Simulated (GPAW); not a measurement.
**Optical response of Ge**

Aim: the dielectric function of Ge, and the optical constants that follow from it.

Method: DFT, PBE, plane-wave PAW (GPAW data sets), scalar-relativistic, RPA, optical limit, in GPAW 26.7.0.

### Step 1. The structure

It takes space group Fd-3m (No. 227, cubic). Conventional cell: a = 5.658 Å, b = 5.658 Å, c = 5.658 Å, α = 90.00°, β = 90.00°, γ = 90.00°. Nearest to Ge lie 4 Ge at 2.45 Å.

### Step 2. Ground state

The self-consistent density comes first; it also tells whether there is a gap, which decides the occupations and the need for a Drude term.

This step: DFT, PBE, plane-wave PAW (GPAW data sets), scalar-relativistic, ground state (GPAW 26.7.0).

gs.py reads:

```python
from ase import Atoms
from ase.dft.bandgap import bandgap
from gpaw import GPAW, PW, FermiDirac

atoms = Atoms(['Ge', 'Ge'],
              cell=[[0.000000000000, 2.828910000000, 2.828910000000],
                    [2.828910000000, 0.000000000000, 2.828910000000],
                    [2.828910000000, 2.828910000000, 0.000000000000]],
              scaled_positions=[[0.750000000000, 0.750000000000, 0.750000000000],
                                [0.500000000000, 0.500000000000, 0.500000000000]],
              pbc=[True, True, True])
atoms.calc = GPAW(mode=PW(500), xc='PBE', kpts={'size': (7, 7, 7), 'gamma': True},
                  occupations=FermiDirac(0.05), maxiter=150, txt='gs.txt')
print('energy (eV)', atoms.get_potential_energy())
print('Fermi level (eV)', atoms.calc.get_fermi_level())
print('valence electrons', atoms.calc.get_number_of_electrons())
print('gap (eV)', bandgap(atoms.calc, output=None)[0])
print('direct gap (eV)', bandgap(atoms.calc, direct=True, output=None)[0])
atoms.calc.write('gs.gpw')
```

Command:

```bash
$ OMP_NUM_THREADS=1 python gs.py
```

Numbers of over 12 decimals in the logs are rounded to 6 here.

Log:

```text
__  _  _
 | _ |_)|_||  |
 |__||  | ||/\| - 26.7.0

Versions:
  Python: 3.12.14
  ASE:    3.29.0
  Numpy:  2.5.5
  Scipy:  1.18.1
  Libxc:  7.0.0

Input parameters:
  mode=PW(ecut=500.0),
  kpts=MonkhorstPack(size=(7, 7, 7), gamma=True),
  maxiter=150,
  occupations=Occupations(name='fermi-dirac', width=0.05, fixmagmom=False),
  xc=XC(name='PBE')

Diagonalizing LCAO Hamiltonian
Converting LCAO to pw mode

           Ge

       Ge

Atoms  # Å, Bohr magnetons
|   | symbol |        x |        y |        z |    initial magnetic moments |
| 0 |     Ge | 4.243365 | 4.243365 | 4.243365 | ( 0.0000,  0.0000,  0.0000) |
| 1 |     Ge | 2.828910 | 2.828910 | 2.828910 | ( 0.0000,  0.0000,  0.0000) |

Unit cell  # Å
| periodic |        x |        y |        z |  lengths |    angles |
|      yes | 0.000000 | 2.828910 | 2.828910 | 4.000683 | 60.000000 |
|      yes | 2.828910 | 0.000000 | 2.828910 | 4.000683 | 60.000000 |
|      yes | 2.828910 | 2.828910 | 0.000000 | 4.000683 | 60.000000 |

Number of symmetries: 24
Symmetry operations  # r_c * U_cc + t_c -> r_c
|    | kind |            matrix            |
|  0 |  E   |  1, 0, 0,  0, 1, 0,  0, 0, 1 |
|  1 |  σ   |  1, 0, 0,  0, 0, 1,  0, 1, 0 |
|  2 |  σ   |  1, 0,-1,  0, 1,-1,  0, 0,-1 |
|  3 |  C3  |  1, 0,-1,  0, 0,-1,  0, 1,-1 |
|  4 |  C3  |  1,-1, 0,  0,-1, 1,  0,-1, 0 |
|  5 |  σ   |  1,-1, 0,  0,-1, 0,  0,-1, 1 |
|  6 |  σ   |  0, 1, 0,  1, 0, 0,  0, 0, 1 |
|  7 |  C3  |  0, 1, 0,  0, 0, 1,  1, 0, 0 |
|  8 |  C2  |  0, 1,-1,  1, 0,-1,  0, 0,-1 |
|  9 |  S4  |  0, 1,-1,  0, 0,-1,  1, 0,-1 |
| 10 |  C3  |  0, 0, 1,  1, 0, 0,  0, 1, 0 |
| 11 |  σ   |  0, 0, 1,  0, 1, 0,  1, 0, 0 |
| 12 |  S4  |  0, 0,-1,  1, 0,-1,  0, 1,-1 |
| 13 |  C3  |  0, 0,-1,  0, 1,-1,  1, 0,-1 |
| 14 |  S4  |  0,-1, 1,  1,-1, 0,  0,-1, 0 |
| 15 |  C2  |  0,-1, 1,  0,-1, 0,  1,-1, 0 |
| 16 |  C3  |  0,-1, 0,  1,-1, 0,  0,-1, 1 |
| 17 |  S4  |  0,-1, 0,  0,-1, 1,  1,-1, 0 |
| 18 |  S4  | -1, 1, 0, -1, 0, 1, -1, 0, 0 |
| 19 |  C3  | -1, 1, 0, -1, 0, 0, -1, 0, 1 |
| 20 |  C3  | -1, 0, 1, -1, 1, 0, -1, 0, 0 |
| 21 |  S4  | -1, 0, 1, -1, 0, 0, -1, 1, 0 |
| 22 |  σ   | -1, 0, 0, -1, 1, 0, -1, 0, 1 |
| 23 |  C2  | -1, 0, 0, -1, 0, 1, -1, 1, 0 |

BZ-sampling:
  Number of BZ points: 343
  Number of IBZ points: 20

  Monkhorst-Pack size: [7, 7, 7]
  Monkhorst-Pack shift: [0, 0, 0]

K-points  # in reciprocal-cell coordinates
|     |                                coordinates |     weight |
|   0 | (  0.00000000,   0.00000000,   0.00000000) | 0.00291545 |
|   1 | (  0.14285714,   0.14285714,   0.00000000) | 0.01749271 |
|   2 | (  0.14285714,   0.14285714,   0.14285714) | 0.02332362 |
|   3 | (  0.28571429,   0.14285714,   0.14285714) | 0.03498542 |
|   4 | (  0.28571429,   0.28571429,   0.00000000) | 0.01749271 |
|   5 | (  0.28571429,   0.28571429,   0.14285714) | 0.06997085 |
|   6 | (  0.28571429,   0.28571429,   0.28571429) | 0.02332362 |
|   7 | (  0.42857143,  -0.28571429,  -0.28571429) | 0.03498542 |
|   8 | (  0.42857143,   0.28571429,  -0.42857143) | 0.13994169 |
|   9 | (  0.42857143,   0.28571429,  -0.28571429) | 0.06997085 |
| ... |                                            |            |
|  19 | (  0.42857143,   0.42857143,   0.42857143) | 0.02332362 |

Plane wave coefficients: 1173
Cutoff: 500.0 eV

Spin-components: 1 (collinear spins)
Bands:           8
Projectors:      10
Spin-degeneracy: 2
Datatype:        complex128

Parallelization:
  kpt:    1
  domain: 1
  band:   1

Density:
  Valence electrons: 8.0
  Components: 1
  Grid points: [21 21 21]
  Charge: 0.0  # |e|

Potential:
  Grid points: [21 21 21]

species:
  Ge:
    name:    Germanium
    id:
    Z:       32.0
    valence: 4
    core:    28
    charge:  0.0  # [|e|]
    compensation charges:
      type: gauss
      rc: 0.32  # [Å]
      lmax: 2
    cutoffs:
      filter: 1.77  # [Å]
      core: 3.42  # [Å]
    projectors
    | kind |    occ | energy [eV] | rcut [Å] |
    |   4s |  2.000 |     -11.726 |    1.005 |
    |   4p |  2.000 |      -3.896 |    1.005 |
    |    s |        |      15.485 |    1.005 |
    |    p |        |      23.315 |    1.005 |
    |    d |        |       0.000 |    1.005 |

    Using partial waves for Ge as LCAO basis

Reference energy: -114195.275705  # eV

eigensolver:
  PPCG
  Converge bands: occupied
  niter=2

density mixing:
  MSR1-Mixer
  Pratt-step length: 0.05
  Maximum mixing coefficient: 0.75
  Old densities: 10
  SVD Regularization: 0.005
  Good broyden scale: 1.0
  Trust region scale: 1.0
  Backstep threshold: 4.0
  History deletion threshold: 6.0
  Fourier metric: weight=20.0, sigma=0.015

occupation numbers:
  Fermi-Dirac:
    width: 0.0500  # eV

poisson solver:
  ecut: 4000.0  # eV

xc functional:
  name: PBE with 2 nearest neighbor stencil

convergence criteria:
- Maximum [total energy] change in last 3 cyles: 0.0005 eV / valence electron
- Maximum integral of absolute [dens]ity change: 0.0001 electrons / valence electron
- Maximum integral of absolute [eigenst]ate change: 4e-08 eV^2 / valence electron
maximum number of iterations: 150

SCF iterations
|iter     |      energy | eigst |  dens |
|iter:   1||   -9.017308 | -0.45 |       |
|iter:   2||   -9.014612 | -2.67 | -0.91 |
|iter:   3||   -8.982717 | -2.56 | -0.93 |
|iter:   4||   -8.982924 | -3.44 | -1.53 |
|iter:   5||   -8.983048c| -4.92 | -2.45 |
|iter:   6||   -8.983057c| -6.43 | -3.13 |
|iter:   7||   -8.983057c| -7.55c| -3.74 |
|iter:   8||   -8.983057c| -7.94c| -4.86c|

Converged in 8 steps
SCF loop duration: 1.999 s (0.250 s/step)
Energy contributions relative to reference atoms: (reference = -114195.275705)

Energy contributions:
  Kinetic:          26.169319
  Coulomb:         -23.332798
  Zero:              0.007863
  External:          0.000000
  Xc:              -11.826969
  Entropy:          -0.000943
  Spinorbit:         0.000000
  ----------------------------
  Free energy:      -8.983529
  Extrapolated:     -8.983057

dipole moment: (3.698196, 3.698196, 3.698196)  # |e|*Ang

Fermi level: 6.050
Eigenvalues  # (at kpt = [0.000, 0.000, 0.000])
| band index |      eig [eV] | occ [0-2] |
|          0 |        -6.775 |     2.000 |
|          1 |         5.982 |     1.592 |
|          2 |         5.982 |     1.592 |
|          3 |         5.982 |     1.592 |
|          4 |         6.073 |     0.772 |
|          5 |         8.539 |     0.000 |
|          6 |         8.539 |     0.000 |
|          7 |         8.539 |     0.000 |

Gap: 0.091 eV
Transition (v -> c):
  (s=0, k=0, n=3, [0.00, 0.00, 0.00]) -> (s=0, k=0, n=4, [0.00, 0.00, 0.00])
No difference between direct/indirect transitions

--- standard output ---
energy (eV) -8.983057
Fermi level (eV) 6.049810
valence electrons 8.0
gap (eV) 0.091247
direct gap (eV) 0.091247
```

The job ended after 3.1 s (1 thread of Intel Xeon 6975P-C (Granite Rapids), shared host; peak memory 0.13 GiB).

This step gave:

- energy: -8.983 eV
- Fermi energy: 6.050 eV
- electrons: 8

The gap, 0.09 eV, is so small that the occupations stay smeared, and the carriers that the smearing makes get a Drude term.

### Step 3. Bands for the response

The response needs many more empty bands than the density does.

This step: DFT, PBE, plane-wave PAW (GPAW data sets), scalar-relativistic, bands at fixed density (GPAW 26.7.0).

nscf.py reads:

```python
from ase.dft.bandgap import bandgap
from gpaw import GPAW, FermiDirac

calc = GPAW('gs.gpw').fixed_density(kpts={'size': (11, 11, 11), 'gamma': True}, nbands=33, convergence={'bands': 27},
                                    occupations=FermiDirac(0.05), txt='nscf.txt')
print('gap (eV)', bandgap(calc, output=None)[0])
print('direct gap (eV)', bandgap(calc, direct=True, output=None)[0])
print('top band over the Fermi level (eV)', min(calc.get_eigenvalues(kpt=k)[26] for k in range(len(calc.get_ibz_k_points()))) - calc.get_fermi_level())
calc.write('full.gpw', mode='all')
```

Command:

```bash
$ OMP_NUM_THREADS=1 python nscf.py
```

Log:

```text
Diagonalizing LCAO Hamiltonian
Converting LCAO to pw mode
convergence criteria:
- Maximum integral of absolute [eigenst]ate change: 4e-08 eV^2 / valence electron
maximum number of iterations: 150

SCF iterations
|iter     |      energy | eigst |  dens |
|iter:   1||             | +3.49 |       |
|iter:   2||             | +1.86 |       |
|iter:   3||             | -0.26 |       |
|iter:   4||             | -1.74 |       |
|iter:   5||             | -3.30 |       |
|iter:   6||             | -4.53 |       |
|iter:   7||             | -5.99 |       |
|iter:   8||             | -7.05 |       |
|iter:   9||             | -7.57c|       |
SCF steps: 9
  __  _  _
 | _ |_)|_||  |
 |__||  | ||/\| - 26.7.0

Versions:
  Python: 3.12.14
  ASE:    3.29.0
  Numpy:  2.5.5
  Scipy:  1.18.1
  Libxc:  7.0.0

Input parameters:
  mode=PW(ecut=500.0),
  convergence={'bands': 27},
  gpts=array([21, 21, 21]),
  kpts=MonkhorstPack(size=(11, 11, 11), gamma=True),
  maxiter=150,
  nbands=33,
  occupations=Occupations(name='fermi-dirac', width=0.05, fixmagmom=False),
  parallel={},
  xc=XC(name='PBE')

--- standard output ---
gap (eV) 0.091247
direct gap (eV) 0.091247
top band over the Fermi level (eV) 27.262878
```

Run time: 25 s. Hardware: 1 thread; peak memory 0.18 GiB.

### Step 4. Dielectric function, RPA

Transitions between filled and empty bands, summed over the zone, give the optical response, so mesh, band count and broadening shape it.

The induced potential is part of this response.

This step: DFT, PBE, plane-wave PAW (GPAW data sets), scalar-relativistic, RPA, optical limit (GPAW 26.7.0).

df.py reads:

```python
from gpaw.response.df import DielectricFunction

df = DielectricFunction('full.gpw', frequencies={'type': 'nonlinear', 'domega0': 0.03, 'omega2': 8},
                        ecut=50,
                        eta=0.15,
                        nbands=27,
                        rate=0.1,
                        txt='df.txt')
for direction in ['x', 'z']:
    df.get_dielectric_function(xc='RPA', direction=direction, filename=f'df_{direction}.csv')
```

Command:

```bash
$ OMP_NUM_THREADS=1 python df.py
```

Log:

```text
Using integrator: PointIntegrator
NonLinearFrequencyDescriptor(from 0.000 to 45.517 eV, 453 points)
Nonperiodic BCs:  [False False False]
Using integrator: PointIntegrator
NonLinearFrequencyDescriptor(from 0.000 to 45.517 eV, 453 points)
Nonperiodic BCs:  [False False False]
Using integrator: PointIntegrator

Calculating chi0 body with:
    Ground state adapter containing:
    Number of spins: 1
    Number of kpoints: 1331
    Number of irreducible kpoints: 56
    Number of completely occupied states: 1
    Number of partially occupied states: 5

    Linear response parametrization:
    q_c: [0.0, 0.0, 0.0]
    Number of frequency points: 453
    Planewave cutoff: 50.0
    Number of bands: 27
    Number of planewaves: 27
    Broadening (eta): 0.15

Integrating chi0 body.

Symmetries of q_c:
    Direct symmetries (Uq -> q): 24
    Indirect symmetries (TUq -> q): 24
In total 48 allowed symmetries.

56 groups of equivalent kpoints. 95.792637% reduction.

Integral kind: spectral function

Calculating chi0 optical extensions with:
    Ground state adapter containing:
    Number of spins: 1
    Number of kpoints: 1331
    Number of irreducible kpoints: 56
    Number of completely occupied states: 1
    Number of partially occupied states: 5

    Linear response parametrization:
    Number of frequency points: 453
    Planewave cutoff: 50.0
    Number of bands: 27
    Number of planewaves: 27
    Broadening (eta): 0.15
Integrating chi0 head and wings.

Symmetries of q_c:
    Direct symmetries (Uq -> q): 24
    Indirect symmetries (TUq -> q): 24
In total 48 allowed symmetries.

56 groups of equivalent kpoints. 95.792637% reduction.

Integral kind: spectral function wings

Calculating drude chi0 with:
    Number of frequency points:453
    Plasma frequency decay rate: 0.1 eV

    Ground state adapter containing:
    Number of spins: 1
    Number of kpoints: 1331
    Number of irreducible kpoints: 56
    Number of completely occupied states: 1
    Number of partially occupied states: 5

Symmetries of q_c:
    Direct symmetries (Uq -> q): 24
    Indirect symmetries (TUq -> q): 24
In total 48 allowed symmetries.

56 groups of equivalent kpoints. 95.792637% reduction.

Integral kind: intraband
Plasma frequency:
[[0.21-0.j 0.  -0.j 0.  +0.j]
 [0.  -0.j 0.21-0.j 0.  +0.j]
 [0.  +0.j 0.  +0.j 0.21-0.j]]
```

It took 4 s on 1 thread; peak memory 0.18 GiB.

Sum at mesh points, not converged in k. Table of Im ε, E ∥ x or z by photon energy; read off at these points:

photon energy (eV), Im ε, E ∥ x or z and a bar:
```
    0.500        9.7 #########
    0.750        4.6 ####
    1.000        5.8 ######
    1.250       14.0 ##############
    1.500       23.6 #######################
    1.591       29.3 #############################
    1.750       19.9 ####################
    2.000       13.7 #############
    2.250       14.3 ##############
    2.500       12.9 #############
    2.750       15.0 ###############
    3.000       16.1 ################
    3.250       17.6 #################
    3.500       22.2 ######################
    3.750       30.0 ##############################
    4.000       14.9 ###############
    4.250       11.8 ############
    4.500       14.5 ##############
    4.700       16.8 #################
    4.750       16.6 ################
    5.000       12.6 ############
    5.250        9.1 #########
    5.500        5.6 #####
    5.750        5.0 #####
    6.000        4.6 ####
    6.250        4.3 ####
    6.500        4.3 ####
    6.750        4.2 ####
    7.000        3.5 ###
    7.250        2.1 ##
    7.500        2.1 ##
    7.750        2.1 ##
    8.000        2.1 ##
    8.250        1.8 #
    8.500        1.5 #
    8.750        1.5 #
    9.000        1.9 #
    9.250        1.6 #
    9.500        1.2 #
    9.750        1.1 #
   10.000        1.0 #
   10.250        1.1 #
   10.500        1.0 #
   10.750        1.0 #
   11.000        0.9 
   11.250        0.7 
   11.500        0.7 
   11.750        0.7 
   12.000        0.6 
   12.250        0.6 
   12.500        0.6 
   12.750        0.5 
   13.000        0.5 
   13.250        0.4 
   13.500        0.4 
   13.750        0.4
```

Values under 1 per cm are given as 1; sum at mesh points, not converged in k. The absorption coefficient, E ∥ x or z by photon energy:

photon energy (eV), log10 absorption coefficient, E ∥ x or z (1/cm) and a bar from the least value:
```
    0.492        4.9 ##
    1.010        4.8 
    1.486        5.5 ##############
    1.985        5.6 ################
    2.508        5.6 ##################
    3.018        5.8 #####################
    3.510        6.0 #########################
    3.980        6.2 #############################
    4.516        6.1 ###########################
    4.981        6.2 ##############################
    5.515        6.2 #############################
    6.021        6.2 #############################
    6.494        6.2 #############################
    6.985        6.2 ##############################
    7.496        6.2 ############################
    8.026        6.1 ############################
    8.516        6.1 ############################
    9.023        6.1 ############################
    9.483        6.1 ############################
   10.026        6.1 ###########################
   10.519        6.1 ###########################
   11.029        6.1 ###########################
   11.479        6.1 ###########################
   12.023        6.1 ##########################
   12.504        6.0 ##########################
   13.000        6.0 ##########################
   13.512        6.0 #########################
```

The reflectivity at normal incidence, E ∥ x or z has structure finer than the step of the table below, so its rows give means over 0.5 eV, whole bins alone (the curve runs from 0.305 to 14.0 eV). Peaks (eV: height): 1.59: 55.1, 3.94: 65.7, 5.42: 69.8, 7.21: 70.2, 9.55: 60.6, 11.18: 56.0.

Sum at mesh points, not converged in k. Table of reflectivity at normal incidence, E ∥ x or z by photon energy; means over each step:

photon energy (eV), reflectivity at normal incidence, E ∥ x or z (%) and a bar from the least value:
```
      1.0       44.0 ###
      1.5       51.6 ############
      2.0       43.1 #
      2.5       41.9 
      3.0       44.9 ####
      3.5       51.6 ###########
      4.0       60.0 #####################
      4.5       51.0 ###########
      5.0       62.8 #########################
      5.5       67.3 ##############################
      6.0       61.5 #######################
      6.5       56.9 ##################
      7.0       63.6 ##########################
      7.5       63.0 #########################
      8.0       57.5 ##################
      8.5       58.2 ###################
      9.0       50.4 ##########
      9.5       58.0 ###################
     10.0       54.1 ##############
     10.5       50.8 ###########
     11.0       53.1 #############
     11.5       53.6 ##############
     12.0       50.9 ###########
     12.5       47.7 #######
     13.0       47.2 ######
     13.5       45.4 ####
```

Sum at mesh points, not converged in k. Table of Im ε, E ∥ x or z by photon energy; read off at these points:

```csv
photon energy (eV),without local fields,with local fields
0.500,9.68,9.66
0.750,4.63,4.57
1.000,6.01,5.84
1.250,14.4,14.0
1.500,24.4,23.6
1.591,29.8,29.3
1.750,19.9,19.9
2.000,14.1,13.7
2.250,14.8,14.3
2.500,13.6,12.9
2.750,16.4,15.0
3.000,17.8,16.1
3.250,20.2,17.6
3.500,25.8,22.2
3.750,33.1,30.0
4.000,15.6,14.9
4.250,13.6,11.8
4.500,16.9,14.5
4.654,18.6,16.6
4.750,17.6,16.6
5.000,12.9,12.6
5.250,8.90,9.11
5.500,5.81,5.63
5.750,5.41,5.04
6.000,4.94,4.57
6.250,4.74,4.26
6.500,4.51,4.26
6.750,4.38,4.22
7.000,3.32,3.54
7.250,2.06,2.07
7.500,2.25,2.07
7.750,2.24,2.09
8.000,2.32,2.10
8.250,1.98,1.82
8.500,1.62,1.48
8.750,1.82,1.53
9.000,1.95,1.87
9.250,1.56,1.60
9.500,1.11,1.17
9.750,1.16,1.12
10.000,1.03,1.00
10.250,1.16,1.09
10.500,1.05,0.995
10.750,0.984,1.00
11.000,0.802,0.898
11.250,0.679,0.718
11.500,0.655,0.670
11.750,0.642,0.659
12.000,0.603,0.619
12.250,0.580,0.566
12.500,0.534,0.586
12.750,0.504,0.532
13.000,0.441,0.518
13.250,0.373,0.445
13.500,0.412,0.439
13.750,0.364,0.424
```

Sum at mesh points, not converged in k. The loss function −Im 1/ε at q → 0, E ∥ x or z by energy loss; read off at these points:

energy loss (eV), loss function −Im 1/ε at q → 0, E ∥ x or z and a bar:
```
      0.5       0.06 #
      1.0       0.01 
      1.5       0.02 
      2.0       0.04 #
      2.5       0.05 #
      3.0       0.05 #
      3.5       0.04 #
      4.0       0.05 #
      4.5       0.07 #
      5.0       0.06 #
      5.5       0.07 #
      6.0       0.10 ##
      6.5       0.12 ###
      7.0       0.10 ##
      7.5       0.14 ###
      8.0       0.19 ####
      8.5       0.20 #####
      9.0       0.26 ######
      9.5       0.23 #####
     10.0       0.32 ########
     10.5       0.39 #########
     11.0       0.39 #########
     11.5       0.49 ############
     12.0       0.61 ###############
     12.5       0.77 ###################
     13.0       0.89 ######################
     13.5       1.22 ##############################
```

Optical constants at common wavelengths, from n + ik = √ε:

```csv
wavelength (nm),n,k,R (%),1/α
1550,4.33,0.510,39.5,242 nm
1064,5.24,1.095,47.8,77 nm
800,5.33,2.592,54.4,25 nm
633,3.68,1.776,41.3,28 nm
365,4.05,2.467,48.7,12 nm
308,1.96,3.504,62.8,7.0 nm
248,1.84,3.410,62.6,5.8 nm
```

In reflection the computed colour is light grey: x = 0.312, y = 0.325, luminous reflectivity 42 %.

### Step 5. Results

In words: At this level (PBE, RPA) Ge is a semimetal or has a tiny gap, with few carriers whose number hangs on mesh and smearing,. The mesh is too coarse to trust the carriers' weight, the reflectivity or the colour to better than tens of per cent. In reflection the computed colour is light grey: x = 0.312, y = 0.325, luminous reflectivity 42 %. The carriers' damping of 0.1 eV is typed, not computed; it shapes the response at the lowest energies. The gap is so small that the smearing puts carriers across it; at a true gap they would be absent, and excitons are missing too. GPAW's carrier term has the form −ωp²/(ω + i·rate)², which damps like twice the rate and fails at low energy, so the curves leave the lowest energies out. The sum runs over mesh points 0.17 Å⁻¹ apart with no interpolation, so peaks are partly noise of the mesh, and the Drude plasma energy, a sum over the Fermi surface, isn't converged.

[Machine, clock and banner lines and Python warnings are left out of the logs.]

[Logs are printed without paths, hosts, clocks, repeated set-up lines and the standing remarks that a program may print on its own settings, such as how far it seeks lower states.]

[Hosts, paths, dates, database ids (printed as entryN), source tags and the programs' standing remarks are cut or masked in the printed files.]
